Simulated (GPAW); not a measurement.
## NaI: what the settings do to the optical spectrum

Aim: to see which settings the spectrum of NaI depends on, and what each costs.

Calculated with GPAW 26.7.0; DFT, PBE, plane-wave PAW (GPAW data sets), scalar-relativistic, RPA, optical limit.

Most raw output is cut from this account.

## (1) Starting point

Symmetry: Fm-3m, No. 225, cubic system. Conventional cell: a = 6.473 Å, b = 6.473 Å, c = 6.473 Å, α = 90.00°, β = 90.00°, γ = 90.00°. Nearest to I lie 6 Na at 3.24 Å. Nearest to Na lie 6 I at 3.24 Å. Farther neighbours and most contacts between anions are not listed.

Structure file:

```
I Na
1.0
     0.00000    3.23640    3.23640
     3.23640    0.00000    3.23640
     3.23640    3.23640    0.00000
I Na
1 1
Cartesian
  3.2364 3.2364 3.2364
  0.0000 0.0000 0.0000
```

## (2) Ground state

First the ground state: is it a metal or has it a gap?

This step: DFT, PBE, plane-wave PAW (GPAW data sets), scalar-relativistic, ground state (GPAW 26.7.0).

File gs.py:

```python
from ase import Atoms
from ase.dft.bandgap import bandgap
from gpaw import GPAW, PW, FermiDirac

atoms = Atoms(['I', 'Na'],
              cell=[[0.000000000000, 3.236400000000, 3.236400000000],
                    [3.236400000000, 0.000000000000, 3.236400000000],
                    [3.236400000000, 3.236400000000, 0.000000000000]],
              scaled_positions=[[0.500000000000, 0.500000000000, 0.500000000000],
                                [0.000000000000, 0.000000000000, 0.000000000000]],
              pbc=[True, True, True])
atoms.calc = GPAW(mode=PW(500), xc='PBE', kpts={'size': (6, 6, 6), 'gamma': True},
                  occupations=FermiDirac(0.05), maxiter=150, txt='gs.txt')
print('energy (eV)', atoms.get_potential_energy())
print('Fermi level (eV)', atoms.calc.get_fermi_level())
print('valence electrons', atoms.calc.get_number_of_electrons())
print('gap (eV)', bandgap(atoms.calc, output=None)[0])
print('direct gap (eV)', bandgap(atoms.calc, direct=True, output=None)[0])
atoms.calc.write('gs.gpw')
```

The run is started by

```sh
> OMP_NUM_THREADS=1 python gs.py
```

It took 4.8 s on 1 thread of Arm Neoverse V2, shared host; peak memory 0.14 GiB.

This step gave:

| Item | Value |
| --- | --- |
| energy | -5.386 eV |
| Fermi energy | 2.345 eV |
| gap on the k-mesh | 3.658 eV |
| direct gap on the mesh | 3.658 eV |
| electrons | 14 |

There is a gap, 3.66 eV on this mesh (points off the mesh can give less), so no carriers' term is needed.

## (3) Bands for the response

At the fixed density, many empty bands are solved on the mesh of the response, since the spectrum sums over them.

This step: DFT, PBE, plane-wave PAW (GPAW data sets), scalar-relativistic, bands at fixed density (GPAW 26.7.0).

File nscf.py:

```python
from ase.dft.bandgap import bandgap
from gpaw import GPAW, FermiDirac

calc = GPAW('gs.gpw').fixed_density(kpts={'size': (9, 9, 9), 'gamma': True}, nbands=47, convergence={'bands': 41},
                                    occupations=FermiDirac(0.001), txt='nscf.txt')
print('gap (eV)', bandgap(calc, output=None)[0])
print('direct gap (eV)', bandgap(calc, direct=True, output=None)[0])
print('top band over the Fermi level (eV)', min(calc.get_eigenvalues(kpt=k)[40] for k in range(len(calc.get_ibz_k_points()))) - calc.get_fermi_level())
calc.write('full.gpw', mode='all')
```

The run is started by

```sh
> OMP_NUM_THREADS=1 python nscf.py
```

Elapsed: 56 s, on 1 thread; peak memory 0.2 GiB.

## (4) Dielectric function, RPA

Transitions between filled and empty bands, summed over the zone, give the optical response, so mesh, band count and broadening shape it.

The induced potential is part of this response.

This step: DFT, PBE, plane-wave PAW (GPAW data sets), scalar-relativistic, RPA, optical limit (GPAW 26.7.0).

File df.py:

```python
from gpaw.response.df import DielectricFunction

df = DielectricFunction('full.gpw', frequencies={'type': 'nonlinear', 'domega0': 0.03, 'omega2': 8},
                        ecut=60,
                        eta=0.2,
                        nbands=41,
                        txt='df.txt')
for direction in ['x']:
    df.get_dielectric_function(xc='RPA', direction=direction, filename=f'df_{direction}.csv')
```

The run is started by

```sh
> OMP_NUM_THREADS=1 python df.py
```

Elapsed: 7.3 s, on 1 thread; peak memory 0.3 GiB.

This step gave:

| Item | Value |
| --- | --- |
| electronic dielectric constant ε∞, mean over x, y and z (by symmetry where fewer were run) | 3.039 |
| main peak of Im epsilon, first axis | 5.863 eV |
| centre of weight of the strongest loss peak in the window | 14.01 eV |

Values under the direct gap are tails of Lorentzian lines. Table of Im ε, E ∥ x by photon energy; read off at these points:

```tsv
photon energy (eV)	Im ε, E ∥ x
0.00	0
0.50	0.00855
1.00	0.0179
1.50	0.0290
2.00	0.0435
2.50	0.0649
3.00	0.104
3.50	0.230
4.00	0.590
4.50	0.877
5.00	1.66
5.50	2.93
5.87	4.63
6.00	4.51
6.50	3.96
7.00	3.06
7.50	3.12
8.00	3.08
8.27	3.37
8.50	3.26
9.00	2.72
9.50	2.44
10.00	1.83
10.50	1.85
11.00	1.25
11.50	1.07
12.00	0.800
12.50	0.761
13.00	0.727
13.50	0.476
14.00	0.663
14.50	0.502
15.00	0.578
15.50	0.577
16.00	0.569
16.50	0.520
17.00	0.464
17.50	0.441
18.00	0.393
18.50	0.413
19.00	0.329
19.50	0.300
20.00	0.282
20.50	0.260
21.00	0.310
21.50	0.301
```

The Im ε, E ∥ x has its highest peak at 5.87 eV. 

## (5) ALDA kernel

ALDA on top of RPA lets exchange and correlation respond too.

This step: DFT, PBE, plane-wave PAW (GPAW data sets), scalar-relativistic, linear-response TDDFT with the ALDA kernel, optical limit (GPAW 26.7.0).

Edit df.py of step 4 so:

```diff
@@ -8,2 +8,2 @@
 for direction in ['x']:
-    df.get_dielectric_function(xc='RPA', direction=direction, filename=f'df_{direction}.csv')
+    df.get_dielectric_function(xc='ALDA', direction=direction, filename=f'df_{direction}.csv')
```

The run is started by

```sh
> OMP_NUM_THREADS=1 python df.py
```

Elapsed: 9 s, on 1 thread; peak memory 0.76 GiB.

This step gave:

* electronic dielectric constant ε∞, mean over x, y and z (by symmetry where fewer were run): 3.298
* main peak of Im epsilon, first axis: 5.776 eV
* centre of weight of the strongest loss peak in the window: 14.24 eV

The runs together. Table of Im ε by photon energy; read off at these points:

```tsv
photon energy (eV)	base run	ALDA kernel
0.0	0	0
1.0	0.0179	0.0217
2.0	0.0435	0.0533
3.0	0.104	0.129
4.0	0.590	0.756
5.0	1.66	2.31
5.8	4.57	5.92
5.9	4.61	5.65
6.0	4.51	5.32
7.0	3.06	3.31
8.0	3.08	3.49
8.3	3.36	3.71
9.0	2.72	2.82
10.0	1.83	1.89
11.0	1.25	1.12
12.0	0.800	0.774
13.0	0.727	0.686
14.0	0.663	0.669
15.0	0.578	0.602
16.0	0.569	0.507
17.0	0.464	0.403
18.0	0.393	0.345
19.0	0.329	0.271
20.0	0.282	0.238
21.0	0.310	0.267
```

ε∞ goes from 3.04 to 3.30, the main peak goes from 5.86 to 5.78 eV and the centre of weight of the strongest loss peak goes from 14.0 to 14.2 eV, at about the same cost with the bands' step included (this step alone took 9 s, against 7.3 s).

## (6) Results

```json
{
  "electronic dielectric constant ε∞, mean over x, y and z (by symmetry where fewer were run) (RPA)": "3.04",
  "main peak of Im epsilon, first axis": "5.86 eV",
  "centre of weight of the strongest loss peak in the window, first axis": "14.0 eV"
}
```

What this shows: ε∞ moves in “ALDA kernel” (+9 %). On the mesh the gap is 3.66 eV and the least direct gap 3.66 eV. In the base spectrum excitons and phonon-assisted transitions are missing; PBE gaps are as a rule too small, which pulls the onset down and ε∞ up. Spin-orbit coupling is left out although heavy atoms are present. The sum runs over mesh points, so small or evenly spaced maxima can still be ripples of the mesh.

[Machine, clock and banner lines and Python warnings are left out of the logs.]

[Logs are printed without paths, hosts, clocks, repeated set-up lines and the standing remarks that a program may print on its own settings, such as how far it seeks lower states.]

[Hosts, paths, dates, database ids (printed as entryN), source tags and the programs' standing remarks are cut or masked in the printed files.]
